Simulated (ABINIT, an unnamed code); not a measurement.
# Do two plane-wave codes agree on CaC2 (C2/m)?, part 3 of 3

Aim: repeat a many-body step on CaC2 (C2/m) in a second program.

ABINIT 10.8.3 and the unnamed code; LDA and many-body steps on it, plane waves. Known limits of the many-body steps: not at the basis limit; coarse k mesh.

So far. Step 6 (ABINIT, norm-conserving, contour deformation): Against G0W0 in ABINIT (4×4×2 mesh, 136 bands, screening to 141.5 eV, Godby-Needs plasmon pole), the gap moves by −0.053 eV. Step 7 (unnamed code, norm-conserving, Godby-Needs plasmon pole): Against G0W0 in ABINIT (4×4×2 mesh, 136 bands, screening to 141.5 eV, Godby-Needs plasmon pole), the gap moves by +0.010 eV.

## (8) the unnamed code, PAW, contour deformation

This step: G0W0 on LDA, plane waves, PAW.

File input.yaml:

```yaml
crystal:
  lattice:
    - [3.5788989333, -1.915293625, 0.0]
    - [3.5788989333, 1.915293625, 0.0]
    - [-2.1642492833, 0.0, 7.0929296546]
  atoms:
    - { symbol: Ca, position: [0.79740933, 0.79740933, 0.75351035] }
    - { symbol: Ca, position: [0.20259067, 0.20259067, 0.24648965] }
    - { symbol: C, position: [0.07922243, 0.07922243, 0.56430753] }
    - { symbol: C, position: [0.92077757, 0.92077757, 0.43569247] }
    - { symbol: C, position: [0.45185789, 0.45185789, 0.05825021] }
    - { symbol: C, position: [0.54814211, 0.54814211, 0.94174979] }
kpoints:
  mp_grid: { grid: [4, 4, 2] }
hamiltonian:
  xc: lda
scf:
  occupations: { method: fixed }
gw:
  n_empty_bands: 118
  ecut_chi: 141.5
  qp_bands: [v2, c2]
  qp_kpoints: [[0.5, 0.5, 0.5], [0.5, 0.0, 0.5], [0.0, 0.0, 0.0]]
  screening: { model: contour_deformation }
```

Run with:

```console
dft run input.yaml --threads 4 --pin off --max-ram 14745MiB --backend cpu --events-out ev --progress --plain --runs-dir out
```

Numbers of over 12 decimals in the logs are rounded to 6 here.

Output:

```text
[...]
Crystal: 6 atoms, lattice volume = 97.239 Å³
Basis set: ecut = 420 eV, 1909 PW (Γ)
Bands: 24, of which v1, the nominal top of the filled ones, is band 18 counted from 1 (17 counted from 0)
Symmetry: 4 space group operations
[...]
k-points: 14 of 32
[...]
SCF iter   1: F=—  HF=-4516.612551 eV  |F-HF|=—  |Δ(HF+E_count)|=         —  Δρ=7.10e-3  dr2=5.20e-2  ethr=1.77e-3  ⟨swp⟩=4.3  Hψ=1373  notcnv=0  defer=43
[...]
SCF iter   7: F=-4516.594295 eV  HF=-4516.594295 eV  |F-HF|=7.89e-10  |Δ(HF+E_count)|=   3.76e-8  Δρ=1.93e-6  dr2=3.01e-9  ethr=2.78e-10  ⟨swp⟩=2.2  Hψ=619  notcnv=0
SCF 1 converged in 7 iterations: F = -4516.594295 eV  dr2 = 3.01e-9
[...]
NSCF: frozen V_eff on 14 k-points
G₀W₀ screening: q 1/14
[... further progress lines ...]
[...]
SCF converged after 7 iterations
Free energy (F): -4516.594295 eV
[...]
Internal energy: -4516.594295 eV  (E = F + TS)
E sigma→0 (E₀):  -4516.594295 eV
Fermi energy:    3.910087 eV
[...]
--- Band table (eV; the first three rows and the last of 14) ---
  k-point 0: bands = [... 14 lower, 3.1064, 3.2180, 3.4907, 3.6557, 6.9870, 7.8907, 8.7833, 8.8008, ... 2 higher]
  k-point 1: bands = [... 14 lower, 3.0679, 3.3662, 3.6792, 3.7047, 7.5251, 7.8543, 8.6435, 8.6893, ... 2 higher]
  k-point 2: bands = [... 14 lower, 2.9071, 3.0303, 3.4670, 3.6478, 7.2066, 7.9711, 8.7530, 8.8584, ... 2 higher]
  k-point 13: bands = [... 14 lower, 2.7823, 3.0828, 3.8094, 3.9101, 8.3616, 8.8346, 9.3950, 10.1092, ... 2 higher]
--- G₀W₀: contour deformation, 6 samples at zero and on the imaginary axis and 1 off it, 32 q-points, 118 empty bands' worth ---
[...]
0    17      3.4907   -18.7283     3.3641   -14.8168  0.7423     2.9373     2.9432  root
     0    18      3.6557   -17.3204     2.0437   -14.7136  0.7539     3.0876     3.0925  root
     0    19      6.9870    -6.9293    -3.8734   -12.4161  0.7906     8.6409     8.6003  root
     0    20      7.8907    -7.7239    -4.1136   -13.6436  0.7830     9.7555     9.6968  root
     5    17      3.3491   -18.9980     3.4971   -14.8919  0.7403     2.7323     2.7401  root
     5    18      3.4709   -19.0943     3.5308   -14.9906  0.7385     2.8911     2.8979  root
     5    19      6.0939    -6.3890    -3.5473   -11.3166  0.7995     7.4985     7.4742  root
     5    20      8.2328    -7.5810    -4.0462   -13.1831  0.7773     9.8338     9.7887  root
    13    17      3.8094   -19.1115     3.2558   -15.2974  0.7452     3.2456     3.2512  root
    13    18      3.9101   -19.2514     3.3498   -15.3830  0.7437     3.3865     3.3914  root
    13    19      8.3616    -6.0363    -4.5143   -12.3554  0.7993    10.2291    10.1664  root
    13    20      8.8346    -6.1724    -4.3817   -12.1812  0.7959    10.5116    10.4616  root
```

The job ended after 20 s (4 threads of Arm Neoverse V1, shared host; peak memory 0.41 GiB).

This step gave:

| Item | Value |
| --- | --- |
| G0W0 gap on the points computed | 4.083 eV |
| starting gap on the mesh | 2.184 eV |
| Z at the valence top | 0.7437 |
| Z at the conduction bottom | 0.7995 |
| k of the valence top | -0.5, -0.5, -0.5 |
| k of the conduction bottom | 0, -0.5, -0.5 |
| gap by the linearised equation | 4.112 eV |

Against G0W0 in ABINIT (4×4×2 mesh, 136 bands, screening to 141.5 eV, contour deformation), the gap moves by −0.035 eV.

## (9) the unnamed code, norm-conserving, contour deformation

This step: G0W0 on LDA, plane waves, norm-conserving pseudopotentials.

Edit input.yaml of step 8 so:

```diff
@@ -16,2 +16,3 @@
   xc: lda
+  pseudopotentials: { kind: nc, accuracy: standard }
 scf:
@@ -24 +25,4 @@
   screening: { model: contour_deformation }
+  pair_densities: pseudo
+basis:
+  ecutwfc: 1006.82
```

Output:

```text
[...]
Crystal: 6 atoms, lattice volume = 97.239 Å³
Basis set: ecut = 1006.82 eV, 7077 PW (Γ)
Bands: 24, of which v1, the nominal top of the filled ones, is band 18 counted from 1 (17 counted from 0)
Symmetry: 4 space group operations
[...]
k-points: 14 of 32
[...]
5    19      6.1673    -6.1085    -3.4886   -10.8700  0.7993     7.4603     7.4402  root
     5    20      8.3065    -7.0012    -3.9670   -12.3690  0.7771     9.7427     9.7073  root
    13    17      3.8853   -18.4577     3.3418   -14.3837  0.7447     3.1431     3.1532  root
    13    18      3.9876   -18.6040     3.4349   -14.4780  0.7432     3.2875     3.2965  root
    13    19      8.4339    -5.6402    -4.4278   -11.7350  0.7992    10.1542    10.1010  root
    13    20      8.9085    -5.7179    -4.3030   -11.5091  0.7957    10.4370    10.3967  root
[key lines of the parts left out:]
SCF converged after 8 iterations
Free energy (F): -2760.753869 eV
Fermi energy:    3.987630 eV
```

Elapsed: 34 s, on 4 threads; peak memory 0.84 GiB; 2.2 min of CPU time.

Numbers from this step:

```yaml
g0w0_gap_on_the_points_computed: 4.144 eV
starting_gap_on_the_mesh: 2.180 eV
k_of_the_valence_top: -0.5, -0.5, -0.5
k_of_the_conduction_bottom: 0, -0.5, -0.5
gap_by_the_linearised_equation: 4.173 eV
```

Against G0W0 in ABINIT (4×4×2 mesh, 136 bands, screening to 141.5 eV, contour deformation), the gap moves by +0.026 eV.

## (10) The runs together

Times are wall times on the hardware named with each run, good to a factor of about two. A run's time includes the screening step that it read.

| run | mesh | bands | screening cutoff (eV) | DFT gap (eV) | gap on the mesh (eV) | direct (eV) | ε∞ used | time |
| --- | --- | --- | --- | --- | --- | --- | --- | --- |
| ABINIT, norm-conserving, Godby-Needs plasmon pole | 4×4×2 | 136 | 141.5 | 2.180 | 4.171 | 4.669 | 3.89 | - |
| ABINIT, norm-conserving, contour deformation | 4×4×2 | 136 | 141.5 | 2.180 | 4.118 | 4.597 | 3.90 | - |
| unnamed code, norm-conserving, Godby-Needs plasmon pole | 4×4×2 | 136 | 141.5 | 2.180 | 4.181 | - | 3.84 | 34 s |
| unnamed code, PAW, contour deformation | 4×4×2 | 136 | 141.5 | 2.184 | 4.083 | - | 3.85 | 20 s |
| unnamed code, norm-conserving, contour deformation | 4×4×2 | 136 | 141.5 | 2.180 | 4.144 | - | 3.84 | 34 s |

## (11) Outcome

| Item | Value |
| --- | --- |
| ABINIT, norm-conserving, Godby-Needs plasmon pole | 4.171 eV |
| ABINIT, norm-conserving, contour deformation | 4.118 eV |
| unnamed code, norm-conserving, Godby-Needs plasmon pole | 4.181 eV |
| unnamed code, PAW, contour deformation | 4.083 eV |
| unnamed code, norm-conserving, contour deformation | 4.144 eV |
| known limits | not at the basis limit; coarse k mesh |

unnamed code, norm-conserving, Godby-Needs plasmon pole lies +0.010 eV from ABINIT, norm-conserving, Godby-Needs plasmon pole; the starts differ by −0.0005 eV and the shifts by +0.011 eV. The unnamed code solves the quasiparticle equation for its root while ABINIT linearises it; linearised, the unnamed code gives 4.194 eV, +0.023 eV from ABINIT. The unnamed code, PAW, contour deformation lies −0.035 eV from ABINIT, norm-conserving, contour deformation; the starts differ by +0.004 eV and the shifts by −0.039 eV. The unnamed code solves the quasiparticle equation for its root while ABINIT linearises it; linearised, the unnamed code gives 4.112 eV, −0.006 eV from ABINIT. The unnamed code, norm-conserving, contour deformation lies +0.026 eV from ABINIT, norm-conserving, contour deformation; the starts differ by −0.0005 eV and the shifts by +0.026 eV. The unnamed code solves the quasiparticle equation for its root while ABINIT linearises it; linearised, the unnamed code gives 4.173 eV, +0.055 eV from ABINIT. Rows with PAW differ in potentials and in the treatment of core-valence exchange; only pairs with norm-conserving files and the same frequency model test the programs themselves. The unnamed code builds its density on the GW mesh itself and its time holds the whole chain; ABINIT read a density from a denser mesh. Bands and cutoff are finite, so the gap is not at the basis limit. The miss can reach some tenths of an eV and take either sign; the mesh is an error of its own. In the G0W0 runs levels were corrected at 3 k points alone, so a gap called «on the mesh» is the least over those, and an edge elsewhere would be missed. A denser mesh or path gives a starting gap of 2.11 eV: the GW mesh misses a band edge, so its gaps are not the fundamental one. The 4×4×2 mesh is coarse for this cell (its supercell is 15 Å along the shortest edge). The RPA ε∞ on it, from the LDA start, is 3.51, 3.92 and 4.09; such meshes misread the long-range screening, most where the gap is narrow.

[Paths, hosts, dates, memory and timing lines, banners, echoed tables and standing remarks are left out of the program output.]

[Logs are printed without paths, hosts, clocks, repeated set-up lines and the standing remarks that a program may print on its own settings, such as how far it seeks lower states.]

[Runs of the session that timed out or met a known fault of the program may be left out.]

[Hosts, paths, dates, database ids (printed as entryN), source tags and the programs' standing remarks are cut or masked in the printed files.]

[G0W0 gaps are taken among the corrected bands and points alone; a level outside them can change the order at an edge.]

[Where the unnamed code stands beside ABINIT at settings called matched, ABINIT's density can come from a denser mesh and the files from another edition; pairs whose starting gaps differed by over 0.03 eV were left out, so agreement reads better than it is.]
